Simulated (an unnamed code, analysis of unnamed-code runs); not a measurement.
## Migration in Ge3N4 (P6_3/m): Mg_i hop between interstitial places, charge 0

Wanted: path and barrier of a jump of Mg in Ge3N4 (P6_3/m) at charge 0. The case: Mg_i hop between interstitial places, in a cell of 56 host atoms with 1 Mg put in.

Main program and level: unnamed code; plane-wave PAW DFT, PBEsol; nudged elastic band between two relaxed defect structures.

This is a report of a sequence of runs, with most program output left out.

### Step 1. Set-up

The cell holds 57 atoms: 24 Ge, 32 N and 1 Mg. Its edges and angles: a = 8.056 Å, b = 8.056 Å, c = 12.339 Å, α = 90.0°, β = 90.0°, γ = 120.0°. It derives from Ge3N4 (space group P6_3/m). Nearest the centre at fractional (0.000, 1.000, 0.625): Mg57 at 0.73 Å, N40 at 2.68 Å, N42 at 2.68 Å, N41 at 2.68 Å, N37 at 2.68 Å, N38 at 2.68 Å, N39 at 2.68 Å, Ge33 at 2.95 Å.

As a file:

```xyz
57
Lattice="8.0563 0.0000 0.0000 -4.0281 6.9770 0.0000 0.0000 0.0000 12.3387" Properties=species:S:1:pos:R:3 pbc="T T T"
Ge    5.7361    1.6549    2.3135
Ge    1.4349    5.7951    0.7712
Ge    0.2731    2.8368    0.7712
Ge    3.7550    4.1402    2.3135
Ge    2.5933    1.1819    2.3135
Ge   -1.7080    5.3221    0.7712
N     4.0281    2.3257    2.3135
N     0.0000    4.6513    0.7712
N     1.4703    6.7973    2.3135
N     2.9048    4.6719    0.7712
N     6.6217    2.1253    0.7712
N    -2.5936    4.8516    2.3135
N     2.5579    0.1797    0.7712
N     1.1233    2.3050    2.3135
Ge    5.7361    1.6549    5.3982
Ge    1.4349    5.7951    3.8559
Ge    0.2731    2.8368    3.8559
Ge    3.7550    4.1402    5.3982
Ge    2.5933    1.1819    5.3982
Ge   -1.7080    5.3221    3.8559
N     4.0281    2.3257    5.3982
N     0.0000    4.6513    3.8559
N     1.4703    6.7973    5.3982
N     2.9048    4.6719    3.8559
N     6.6217    2.1253    3.8559
N    -2.5936    4.8516    5.3982
N     2.5579    0.1797    3.8559
N     1.1233    2.3050    5.3982
Ge    5.7361    1.6549    8.4829
Ge    1.4349    5.7951    6.9405
Ge    0.2731    2.8368    6.9405
Ge    3.7550    4.1402    8.4829
Ge    2.5933    1.1819    8.4829
Ge   -1.7080    5.3221    6.9405
N     4.0281    2.3257    8.4829
N     0.0000    4.6513    6.9405
N     1.4703    6.7973    8.4829
N     2.9048    4.6719    6.9405
N     6.6217    2.1253    6.9405
N    -2.5936    4.8516    8.4829
N     2.5579    0.1797    6.9405
N     1.1233    2.3050    8.4829
Ge    5.7361    1.6549   11.5676
Ge    1.4349    5.7951   10.0252
Ge    0.2731    2.8368   10.0252
Ge    3.7550    4.1402   11.5676
Ge    2.5933    1.1819   11.5676
Ge   -1.7080    5.3221   10.0252
N     4.0281    2.3257   11.5676
N     0.0000    4.6513   10.0252
N     1.4703    6.7973   11.5676
N     2.9048    4.6719   10.0252
N     6.6217    2.1253   10.0252
N    -2.5936    4.8516   11.5676
N     2.5579    0.1797   10.0252
N     1.1233    2.3050   11.5676
Mg    7.7402    0.4639    8.1771
```

The cell's shortest repeat is 8.1 Å.

### Step 2. Relaxation of the start point, charge 0

A barrier is counted from a minimum, so both ends are relaxed first. Small random displacements break the symmetry of the ideal sites, so that the defect can distort if it gains by it.

Input file q0.start/input.yaml:

```yaml
crystal:
  lattice:
    - [8.05628999, -3.0e-08, 0.0]
    - [-4.02814497, 6.97695181, 0.0]
    - [0.0, 0.0, 12.33873077]
  atoms:
    - { symbol: Ge, position: [0.83060314, 0.23719522, 0.1875] }
    - { symbol: Ge, position: [0.59340793, 0.83060314, 0.0625] }
    - { symbol: Ge, position: [0.23719522, 0.40659207, 0.0625] }
    - { symbol: Ge, position: [0.76280478, 0.59340793, 0.1875] }
    - { symbol: Ge, position: [0.40659207, 0.16939686, 0.1875] }
    - { symbol: Ge, position: [0.16939686, 0.76280478, 0.0625] }
    - { symbol: "N", position: [0.66666667, 0.33333333, 0.1875] }
    - { symbol: "N", position: [0.33333333, 0.66666667, 0.0625] }
    - { symbol: "N", position: [0.66962347, 0.97424692, 0.1875] }
    - { symbol: "N", position: [0.69537655, 0.66962347, 0.0625] }
    - { symbol: "N", position: [0.97424692, 0.30462345, 0.0625] }
    - { symbol: "N", position: [0.02575308, 0.69537655, 0.1875] }
    - { symbol: "N", position: [0.33037653, 0.02575308, 0.0625] }
    - { symbol: "N", position: [0.30462345, 0.33037653, 0.1875] }
    - { symbol: Ge, position: [0.83060314, 0.23719522, 0.4375] }
    - { symbol: Ge, position: [0.59340793, 0.83060314, 0.3125] }
    - { symbol: Ge, position: [0.23719522, 0.40659207, 0.3125] }
    - { symbol: Ge, position: [0.76280478, 0.59340793, 0.4375] }
    - { symbol: Ge, position: [0.40659207, 0.16939686, 0.4375] }
    - { symbol: Ge, position: [0.16939686, 0.76280478, 0.3125] }
    - { symbol: "N", position: [0.66666667, 0.33333333, 0.4375] }
    - { symbol: "N", position: [0.33333333, 0.66666667, 0.3125] }
    - { symbol: "N", position: [0.66962347, 0.97424692, 0.4375] }
    - { symbol: "N", position: [0.69537655, 0.66962347, 0.3125] }
    - { symbol: "N", position: [0.97424692, 0.30462345, 0.3125] }
    - { symbol: "N", position: [0.02575308, 0.69537655, 0.4375] }
    - { symbol: "N", position: [0.33037653, 0.02575308, 0.3125] }
    - { symbol: "N", position: [0.30462345, 0.33037653, 0.4375] }
    - { symbol: Ge, position: [0.83060314, 0.23719522, 0.6875] }
    - { symbol: Ge, position: [0.59340793, 0.83060314, 0.5625] }
    - { symbol: Ge, position: [0.23719522, 0.40659207, 0.5625] }
    - { symbol: Ge, position: [0.76280478, 0.59340793, 0.6875] }
    - { symbol: Ge, position: [0.40659207, 0.16939686, 0.6875] }
    - { symbol: Ge, position: [0.16939686, 0.76280478, 0.5625] }
    - { symbol: "N", position: [0.66666667, 0.33333333, 0.6875] }
    - { symbol: "N", position: [0.33333333, 0.66666667, 0.5625] }
    - { symbol: "N", position: [0.66962347, 0.97424692, 0.6875] }
    - { symbol: "N", position: [0.69537655, 0.66962347, 0.5625] }
    - { symbol: "N", position: [0.97424692, 0.30462345, 0.5625] }
    - { symbol: "N", position: [0.02575308, 0.69537655, 0.6875] }
    - { symbol: "N", position: [0.33037653, 0.02575308, 0.5625] }
    - { symbol: "N", position: [0.30462345, 0.33037653, 0.6875] }
    - { symbol: Ge, position: [0.83060314, 0.23719522, 0.9375] }
    - { symbol: Ge, position: [0.59340793, 0.83060314, 0.8125] }
    - { symbol: Ge, position: [0.23719522, 0.40659207, 0.8125] }
    - { symbol: Ge, position: [0.76280478, 0.59340793, 0.9375] }
    - { symbol: Ge, position: [0.40659207, 0.16939686, 0.9375] }
    - { symbol: Ge, position: [0.16939686, 0.76280478, 0.8125] }
    - { symbol: "N", position: [0.66666667, 0.33333333, 0.9375] }
    - { symbol: "N", position: [0.33333333, 0.66666667, 0.8125] }
    - { symbol: "N", position: [0.66962347, 0.97424692, 0.9375] }
    - { symbol: "N", position: [0.69537655, 0.66962347, 0.8125] }
    - { symbol: "N", position: [0.97424692, 0.30462345, 0.8125] }
    - { symbol: "N", position: [0.02575308, 0.69537655, 0.9375] }
    - { symbol: "N", position: [0.33037653, 0.02575308, 0.8125] }
    - { symbol: "N", position: [0.30462345, 0.33037653, 0.9375] }
    - { symbol: Mg, position: [0.994014, 0.066496, 0.662718] }
basis:
  ecutwfc: 420
  xc_grid: 2
hamiltonian:
  xc: pbesol
kpoints:
  mp_grid: { grid: [1, 1, 1], shift: [0.25, 0.25, 0.25] }
scf:
  occupations: { method: fixed }
  max_iter: 150
output:
  forces: true
relax:
  f_tol: 0.02
  max_steps: 70
  random_displacement: { amplitude: 0.03, seed: 7601 }
```

On the command line:

```console
$ dft run input.yaml --threads 4 --pin off --max-ram 14131MiB --backend cpu --events-out ev --progress --plain --runs-dir out
```

Elapsed: 2.6 min, on 4 threads of Arm Neoverse V2, shared host; peak memory 1.3 GiB.

Relaxation path:

```
step  energy less that of the first step (eV)  largest force component (eV/Å)
   1                                   0.0000                          3.5111
   2                                  -1.1768                          1.6093
   3                                  -1.8381                          0.9548
   4                                  -2.2124                          1.1907
   5                                  -2.5136                          0.7862
   6                                  -2.7264                          1.0220
   7                                  -2.9030                          0.6360
   8                                  -3.0202                          0.3917
   9                                  -3.0460                          0.5982
  10                                  -3.0756                          0.1377
  11                                  -3.0836                          0.1068
  12                                  -3.0748                          0.4269
  13                                  -3.0930                          0.0610
  14                                  -3.0979                          0.0905
  15                                  -3.0980                          0.1030
  16                                  -3.1009                          0.0499
  17                                  -3.1009                          0.0504
  18                                  -3.1001                          0.1236
  19                                  -3.1002                          0.0841
  20                                  -3.1017                          0.0183
```

Relaxation steps 12, 18, 19 were tried and not accepted.

The atoms that moved most (Å, from the sites as typed, ahead of the random displacement, the mean shift of all atoms taken out):

```
atom      dx      dy      dz  length
Ge32   0.017   0.914  -0.002   0.915
Ge29  -0.129   0.815  -0.006   0.825
 N40   0.184  -0.383  -0.007   0.425
Mg57  -0.204   0.121   0.306   0.387
 N35  -0.158   0.229  -0.005   0.278
 N42  -0.094  -0.214  -0.006   0.233
 N52  -0.135  -0.085   0.025   0.161
 N38  -0.126  -0.073  -0.036   0.150
```

Neighbours of Mg57 at the end:

```
atom  distance (Å)
 N37         2.159
 N42         2.161
 N53         2.246
 N39         2.252
Ge32         2.521
Ge29         2.697
Ge45         2.919
Ge31         2.922
```

Among the bonds that opened: Ge32–N35 1.83 to 2.50 Å; N37–Ge29 1.85 to 2.60 Å.

Among the atoms that came to bonding distance: N40–Ge29 2.00 Å (from 3.21).

Numbers from this step:

| Quantity | Value |
| --- | --- |
| free energy | -116114.3060 eV |
| r.m.s. move of the farther half of the atoms | 0.06237 Å |
| largest move from the ideal geometry of this structure, a common shift of the far atoms taken out | 0.9494 Å |

The relaxation gained 3.102 eV and ended with a largest force component of 0.018 eV/Å.

### Step 3. Relaxation of the end point, charge 0

The end point is relaxed in the same cell and settings, so that the two energies compare. Atoms more than 3.2 Å from the middle of the hop start where the first relaxation left them, the nearer ones on or close to their ideal places, with small random displacements.

Input file q0.end/input.yaml:

```yaml
crystal:
  lattice:
    - [8.05628999, -3.0e-08, 0.0]
    - [-4.02814497, 6.97695181, 0.0]
    - [0.0, 0.0, 12.33873077]
  atoms:
    - { symbol: Ge, position: [0.83228394, 0.23792729, 0.18763613] }
    - { symbol: Ge, position: [0.59353959, 0.83097973, 0.06231531] }
    - { symbol: Ge, position: [0.23879083, 0.40493086, 0.06321903] }
    - { symbol: Ge, position: [0.76001711, 0.59168614, 0.18767377] }
    - { symbol: Ge, position: [0.4065799, 0.16543744, 0.18764622] }
    - { symbol: Ge, position: [0.1654489, 0.75719633, 0.06233063] }
    - { symbol: "N", position: [0.66634673, 0.33188267, 0.1877508] }
    - { symbol: "N", position: [0.33273438, 0.66452193, 0.06190344] }
    - { symbol: "N", position: [0.66825512, 0.97376393, 0.18761274] }
    - { symbol: "N", position: [0.69466062, 0.66899404, 0.06244443] }
    - { symbol: "N", position: [0.97666715, 0.30536947, 0.0622954] }
    - { symbol: "N", position: [0.02279347, 0.69085716, 0.18760845] }
    - { symbol: "N", position: [0.32921198, 0.02166828, 0.06248787] }
    - { symbol: "N", position: [0.30519383, 0.32724742, 0.18765275] }
    - { symbol: Ge, position: [0.83470585, 0.23984788, 0.43914697] }
    - { symbol: Ge, position: [0.59352671, 0.8309808, 0.31292339] }
    - { symbol: Ge, position: [0.23873518, 0.4048536, 0.31209639] }
    - { symbol: Ge, position: [0.75627128, 0.59166576, 0.44040651] }
    - { symbol: Ge, position: [0.40945521, 0.16516745, 0.43767389] }
    - { symbol: Ge, position: [0.16555373, 0.75720225, 0.31290083] }
    - { symbol: "N", position: [0.66884409, 0.33310809, 0.4383654] }
    - { symbol: "N", position: [0.33274062, 0.66443777, 0.31327486] }
    - { symbol: "N", position: [0.66572477, 0.97887148, 0.43627455] }
    - { symbol: "N", position: [0.69503457, 0.66931365, 0.31294517] }
    - { symbol: "N", position: [0.9765654, 0.30513126, 0.31304087] }
    - { symbol: "N", position: [0.02132063, 0.6898177, 0.43889721] }
    - { symbol: "N", position: [0.32911835, 0.02170111, 0.31279534] }
    - { symbol: "N", position: [0.30501646, 0.32467227, 0.43619246] }
    - { symbol: Ge, position: [0.83060314, 0.23719522, 0.6875] }
    - { symbol: Ge, position: [0.59340793, 0.83060314, 0.5625] }
    - { symbol: Ge, position: [0.23719522, 0.40659207, 0.5625] }
    - { symbol: Ge, position: [0.76280478, 0.59340793, 0.6875] }
    - { symbol: Ge, position: [0.40659207, 0.16939686, 0.6875] }
    - { symbol: Ge, position: [0.16939686, 0.76280478, 0.5625] }
    - { symbol: "N", position: [0.66500033, 0.36939891, 0.68767772] }
    - { symbol: "N", position: [0.33608758, 0.66881425, 0.56053878] }
    - { symbol: "N", position: [0.66962347, 0.97424692, 0.6875] }
    - { symbol: "N", position: [0.69537655, 0.66962347, 0.5625] }
    - { symbol: "N", position: [0.97424692, 0.30462345, 0.5625] }
    - { symbol: "N", position: [0.02575308, 0.69537655, 0.6875] }
    - { symbol: "N", position: [0.33037653, 0.02575308, 0.5625] }
    - { symbol: "N", position: [0.30462345, 0.33037653, 0.6875] }
    - { symbol: Ge, position: [0.83489579, 0.23989549, 0.93609749] }
    - { symbol: Ge, position: [0.59325465, 0.83969566, 0.81198955] }
    - { symbol: Ge, position: [0.25491919, 0.41573605, 0.81511629] }
    - { symbol: Ge, position: [0.75593687, 0.59146122, 0.93493388] }
    - { symbol: Ge, position: [0.40946232, 0.16518444, 0.93763974] }
    - { symbol: Ge, position: [0.17154279, 0.75995896, 0.81443586] }
    - { symbol: "N", position: [0.66885314, 0.33297714, 0.93715012] }
    - { symbol: "N", position: [0.33586358, 0.66902536, 0.81483837] }
    - { symbol: "N", position: [0.6663733, 0.97881926, 0.93894439] }
    - { symbol: "N", position: [0.67406003, 0.66065511, 0.81514805] }
    - { symbol: "N", position: [0.98243884, 0.29712384, 0.80907492] }
    - { symbol: "N", position: [0.02108654, 0.69020123, 0.93629812] }
    - { symbol: "N", position: [0.32705809, 0.02365243, 0.8106998] }
    - { symbol: "N", position: [0.30476043, 0.32444194, 0.93910522] }
    - { symbol: Mg, position: [1.006, -0.0665, 0.5873] }
basis:
  ecutwfc: 420
  xc_grid: 2
hamiltonian:
  xc: pbesol
kpoints:
  mp_grid: { grid: [1, 1, 1], shift: [0.25, 0.25, 0.25] }
scf:
  occupations: { method: fixed }
  max_iter: 150
output:
  forces: true
relax:
  f_tol: 0.02
  max_steps: 70
  random_displacement: { amplitude: 0.01, seed: 7601 }
```

It took 2.6 min on 4 threads; peak memory 1.3 GiB.

The steps of the relaxation:

```
step  energy less that of the first step (eV)  largest force component (eV/Å)
   1                                   0.0000                         11.7907
   2                                  -2.1354                          4.9293
   3                                  -3.1607                          1.0366
   4                                  -3.5308                          1.0819
   5                                  -3.8576                          0.7663
   6                                  -4.0388                          1.6089
   7                                  -4.2156                          0.7978
   8                                  -4.2958                          0.6171
   9                                  -4.4106                          0.2630
  10                                  -4.4306                          0.1536
  11                                  -4.4432                          0.0812
  12                                  -4.4526                          0.0763
  13                                  -4.4572                          0.0818
  14                                  -4.4653                          0.0652
  15                                  -4.4675                          0.0742
  16                                  -4.4687                          0.0424
  17                                  -4.4691                          0.0336
  18                                  -4.4692                          0.0384
  19                                  -4.4693                          0.0092
  20                                  -4.4693                          0.0092
```

The atoms that moved most (Å, from the sites as typed, ahead of the random displacement):

```
atom      dx      dy      dz  length
Ge31  -0.017  -0.919   0.006   0.919
Ge34   0.129  -0.818   0.007   0.828
 N39  -0.184   0.380   0.008   0.422
Mg57   0.205  -0.126  -0.301   0.385
 N35   0.145  -0.247   0.032   0.288
 N36   0.144  -0.246   0.031   0.287
 N38   0.093   0.210   0.007   0.230
 N52   0.108   0.122  -0.008   0.164
```

Neighbours of Mg57 at the end:

```
atom  distance (Å)
 N41         2.160
 N38         2.161
 N26         2.246
 N40         2.248
Ge31         2.521
Ge34         2.695
Ge18         2.919
Ge32         2.920
```

Among the bonds that opened: Ge31–N36 1.85 to 2.50 Å; N41–Ge34 1.85 to 2.60 Å.

Among the atoms that came to bonding distance: N39–Ge34 2.00 Å (from 3.21).

This step gave:

| Property | Result |
| --- | --- |
| free energy | -116114.3061 eV |
| r.m.s. move of the farther half of the atoms | 0.06335 Å |
| largest move from the ideal geometry of this structure, a common shift of the far atoms taken out | 0.9511 Å |

The relaxation gained 4.469 eV and ended with a largest force component of 0.0092 eV/Å. The end lies within 1 meV of the start.

[end of part 1 of 2]

[Logs are printed without paths, hosts, clocks, repeated set-up lines and the standing remarks that a program may print on its own settings, such as how far it seeks lower states.]

[Hosts, paths, dates, database ids (printed as entryN), source tags and the programs' standing remarks are cut or masked in the printed files.]
